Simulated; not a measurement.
# Cost against accuracy in the optics of CdHOF (model structure), part 2 of 2

Aim: to see which settings the spectrum of CdHOF (model structure) depends on, and what each costs. The cell was made here by substitution or stacking, whether or not such a phase is known.

DFT, PBE, plane-wave PAW, default files, scalar-relativistic, independent-particle optical response without local fields.

So far. Step 4 (Spin-orbit coupling): The static polarisability hardly moves (0.8137 to 0.8146 Å), the least direct gap goes from 2.75 to 2.73 eV, the onset stays at 2.79 eV and the strongest peak stays at 13.9 eV, at 7.5 times the base run's time. Step 5 (Settings drawn wide): The static polarisability stays at 0.814 Å, the least direct gap stays at 2.75 eV, the onset stays at 2.79 eV and the strongest peak stays at 13.9 eV, at about the same cost.

## 6. Another setting tried

In this try the input is made faulty on purpose, to show what that does.

The input, input.yaml:

```yaml
crystal:
  lattice:
    - [3.5665019487, 0.0, 0.0]
    - [1.7832509744, 3.0886812902, 0.0]
    - [0.0, 0.0, 29.875769194]
  atoms:
    - { symbol: Cd, position: [0.0, 0.0, 0.3133789582] }
    - { symbol: F, position: [0.3333333333, 0.3333333333, 0.2794421278] }
    - { symbol: O, position: [0.6666666667, 0.6666666667, 0.3493847546] }
    - { symbol: H, position: [0.6666666667, 0.6666666667, 0.3817825341] }
  periodic: [true, true, false]
kpoints:
  mp_grid: { grid: [9, 9, 1] }
scf:
  occupations: { method: fixed }
  max_iter: 60
hamiltonian:
  xc: pbe
  pseudopotentials: { kind: paw }
output:
  optics:
    e_range: [0, 15]
    de: 1.0
    sigma: 0.05
    nscf_kmesh: { grid: [15, 15, 1] }
    bands: { spectra_wanted_up_to: 15 }
```

On the command line:

```
$ dft run input.yaml --threads 4 --pin off --max-ram 8192MiB --backend cpu --events-out ev --progress --plain --runs-dir out
```

Numbers of over 12 decimals in the logs are rounded to 6 here.

Log:

```text
[...]
Crystal: 4 atoms, lattice volume = 329.105 Å³
Basis set: ecut = 420 eV, 6321 PW (Γ)
Bands: 21, of which v1, the nominal top of the filled ones, is band 17 counted from 1 (16 counted from 0)
Symmetry: 6 space group operations
[...]
k-points: 12 of 81 (time reversal used)
[...]
SCF iter   1: F=—  HF=-9646.549168 eV  |F-HF|=—  |Δ(HF+E_count)|=         —  Δρ=9.77e-4  dr2=3.96e-3  ethr=1.77e-3  ⟨swp⟩=6.0  Hψ=1163  notcnv=0  defer=24
[...]
SCF iter  11: F=-9646.550094 eV  HF=-9646.550094 eV  |F-HF|=5.46e-11  |Δ(HF+E_count)|=  2.91e-11  Δρ=1.66e-8  dr2=6.05e-13  ethr=1.00e-12  ⟨swp⟩=13.4  Hψ=1240  notcnv=0
SCF 1 converged in 11 iterations: F = -9646.550094 eV  dr2 = 6.05e-13
[...]
NSCF: frozen V_eff on 27 k-points
[...]
output.optics: what the bands over the 64 summed would add to eps1, eps2 and the energy-loss function is held between a lower and an upper bound (8 Lanczos steps). eps1, eps2 and their loss function (loss_summed_bands) are given on every row as the summed bands alone make them. Along an axis, on a row where the two bounds hold the loss function to about 1 % of the greater of itself and 0.5 % of |1/eps|, its cell (loss_completed) is given, with the completed eps1 and eps2 that it is formed of (a cell that is left empty reads nan in the table and null in the record). The two bounds hold it so along every axis on all 16 rows up to 15.000 eV. [rest of the remark cut]
SCF converged after 11 iterations
Free energy (F): -9646.550094 eV
[...]
Internal energy: -9646.550094 eV  (E = F + TS)
E sigma→0 (E₀):  -9646.550094 eV
Fermi energy:    -6.440987 eV
[...]
--- Band table (eV; the first three rows and the last of 12) ---
  k-point 0: bands = [... 13 lower, -7.8741, -7.8741, -6.4410, -6.4410, -3.6886 (-3.6886°), -2.0390 (-2.0417°), -1.3729, -0.4763]
  k-point 1: bands = [... 13 lower, -7.9191, -7.8996, -6.6745, -6.4718, -3.3240 (-3.3239°), -1.8305 (-1.8333°), -1.1770, -0.2632]
  k-point 2: bands = [... 13 lower, -8.0711, -7.9553, -7.1684, -6.5229, -2.4659 (-2.4659°), -1.2336 (-1.2363°), -0.6033, 0.3316]
  k-point 11: bands = [... 13 lower, -8.4549, -8.0978, -7.9091, -6.9441, 0.7440, 1.2521, 2.2673, 2.5267]
  ° read free of the cell's end (the report's vacuum.weakly_bound_levels)
```

Wall time 41 s (4 threads of Arm Neoverse V2, shared host); peak memory 1.2 GiB; 2.7 min of CPU time.

The run finished. A setting was moved off its sound value on purpose, so it serves as a test and not as the result.

The fault put into the input: rows far coarser than the lines (output.optics.de = 1.0 and output.optics.sigma = 0.05).

The cure is to go back to the base run's input.

## 7. Coarser mesh, 6×6×1

A change of the response mesh tests the sum over the zone.

input.yaml: that of step 6 with these lines changed.

```diff
@@ -15,3 +15,2 @@
   occupations: { method: fixed }
-  max_iter: 60
 hamiltonian:
@@ -22,5 +21,5 @@
     e_range: [0, 15]
-    de: 1.0
-    sigma: 0.05
-    nscf_kmesh: { grid: [15, 15, 1] }
+    de: 0.05
+    sigma: 0.1
+    nscf_kmesh: { grid: [6, 6, 1] }
     bands: { spectra_wanted_up_to: 15 }
```

Log:

```text
[...]
Crystal: 4 atoms, lattice volume = 329.105 Å³
Basis set: ecut = 420 eV, 6321 PW (Γ)
Bands: 21, of which v1, the nominal top of the filled ones, is band 17 counted from 1 (16 counted from 0)
[...]
k-points: 12 of 81 (time reversal used)
[...]
SCF 1 converged in 11 iterations: F = -9646.550094 eV  dr2 = 6.05e-13
[...]
SCF converged after 11 iterations
Free energy (F): -9646.550094 eV
[...]
Fermi energy:    -6.440987 eV
[...]
(head of the table of spectra)
# eps_inf(xx yy zz) = 1.342821 1.342821 1.273848
# eps_inf_bands = all
# eps_inf_summed_bands(xx yy zz) = 1.294806 1.294806 1.230874
# eps_inf_completed(xx yy zz) = 1.342821 1.342821 1.273848
# k_sum = mesh_cells
# eps2_relative_error = 0.0015
# eps_inf_relative_error = 0.0069
# f_sum_n_eff(xx yy zz) = 8.607335 8.607335 9.755076 of n_electrons = 34.000000
# f_sum_n_eff_momentum_only(xx yy zz) = 6.884061 6.884061 7.895885
# n_bands = 65
# n_bands_set_by = photon_energy
# valid_up_to_ev = 20.888460
# evaluated_top_ev = 123.750000
# all_electron_strengths = true
# band_completion = completed
# lanczos_steps = 8
# wanted_up_to_ev = 15.000000
# change_inside_cells = 0.0011 (estimated)
```

It took 15 s on 4 threads; peak memory 0.98 GiB.

Numbers from this step:

| Property | Result |
| --- | --- |
| static polarisability along x | 0.8150 Å |
| onset (0.5 % absorbance, or the direct gap if higher) | 2.788 eV |
| peak absorbance | 6.831 % |
| spectra valid up to | 20.89 eV |
| program's estimate of the k-sum error in Im epsilon | 0.15 % |
| electrons in the f-sum | 8.607 |

The absorbance of the free sheet has structure finer than the step of the table below, so its rows give means over 0.5 eV, whole bins alone (the curve runs from 0 to 15 eV). Peaks (eV: height): base run 9.10: 5.31, 10.60: 5.24, 11.35: 5.20, 12.10: 5.32, 13.00: 4.92, 13.85: 6.79; coarser mesh, 6×6×1 9.10: 5.31, 10.60: 5.25, 11.35: 5.20, 12.10: 5.32, 13.00: 4.92, 13.85: 6.79.

The runs together. Absorbance of the free sheet against photon energy; means over each step:

```tsv
photon energy (eV)	base run (%)	coarser mesh, 6×6×1 (%)
2.0	0	0
2.5	0.0408	0.0408
3.0	0.657	0.656
3.5	0.647	0.647
4.0	0.859	0.859
4.5	1.92	1.92
5.0	1.68	1.68
5.5	1.55	1.54
6.0	2.37	2.37
6.5	2.63	2.63
7.0	2.79	2.79
7.5	2.91	2.91
8.0	3.22	3.22
8.5	4.52	4.52
9.0	4.91	4.91
9.5	3.61	3.61
10.0	3.09	3.09
10.5	4.71	4.71
11.0	4.08	4.08
11.5	4.38	4.39
12.0	4.34	4.34
12.5	3.88	3.88
13.0	4.35	4.35
13.5	4.03	4.04
14.0	5.93	5.94
14.5	4.79	4.80
```

The static polarisability hardly moves (0.8137 to 0.8150 Å), the least direct gap stays at 2.75 eV, the onset stays at 2.79 eV and the strongest peak stays at 13.9 eV, in 38 % of the base run's time.

## 8. Runs side by side

Missteps, static runs and runs along another axis are left out of this table.

Times are for 4 threads of Arm Neoverse V2, shared host. The series side by side:

```tsv
no.	run	least direct gap on the mesh (eV)	static polarisability along x (Å)	strongest absorbance peak (eV)	onset (0.5 % absorbance, or the direct gap if higher) (eV)	time	memory (GiB)
1	spectrum	2.752	0.8137	13.87	2.788	41 s	1.2
2	spin-orbit coupling	2.729	0.8146	13.89	2.786	5.1 min	2.8
3	settings drawn wide	2.752	0.8138	13.87	2.787	42 s	1.4
4	coarser mesh, 6×6×1	2.752	0.8150	13.87	2.788	15 s	0.98
```

## 9. Results

```yaml
static_polarisability_along_x: 0.814 Å
onset_0p5_absorbance_or_the_direct_gap_if_higher: 2.79 eV
strongest_absorbance_peak: 13.9 eV
peak_absorbance: 6.83 %
```

The static polarisability changes by under 1 % in “coarser mesh, 6×6×1”, “spin-orbit coupling” and “settings drawn wide”. In the base run the highest peak of the absorbance is 6.8 % of normally incident light, at 13.87 eV (E ∥ x, up to 15 eV). Excitons and phonon-assisted transitions are missing, and so are local fields; PBE gaps are as a rule too small, which pulls the onset down and the polarisability up. In the base run ε includes the program's bounded estimate of what the bands above those summed add. In the base run the cell is 29.9 Å high, and the in-plane polarisability is (ε − 1) times that height over 4π; a run in another cell uses its own height.

[Logs are printed without paths, hosts, clocks, repeated set-up lines and the standing remarks that a program may print on its own settings, such as how far it seeks lower states.]

[Hosts, paths, dates, database ids (printed as entryN), source tags and the programs' standing remarks are cut or masked in the printed files.]
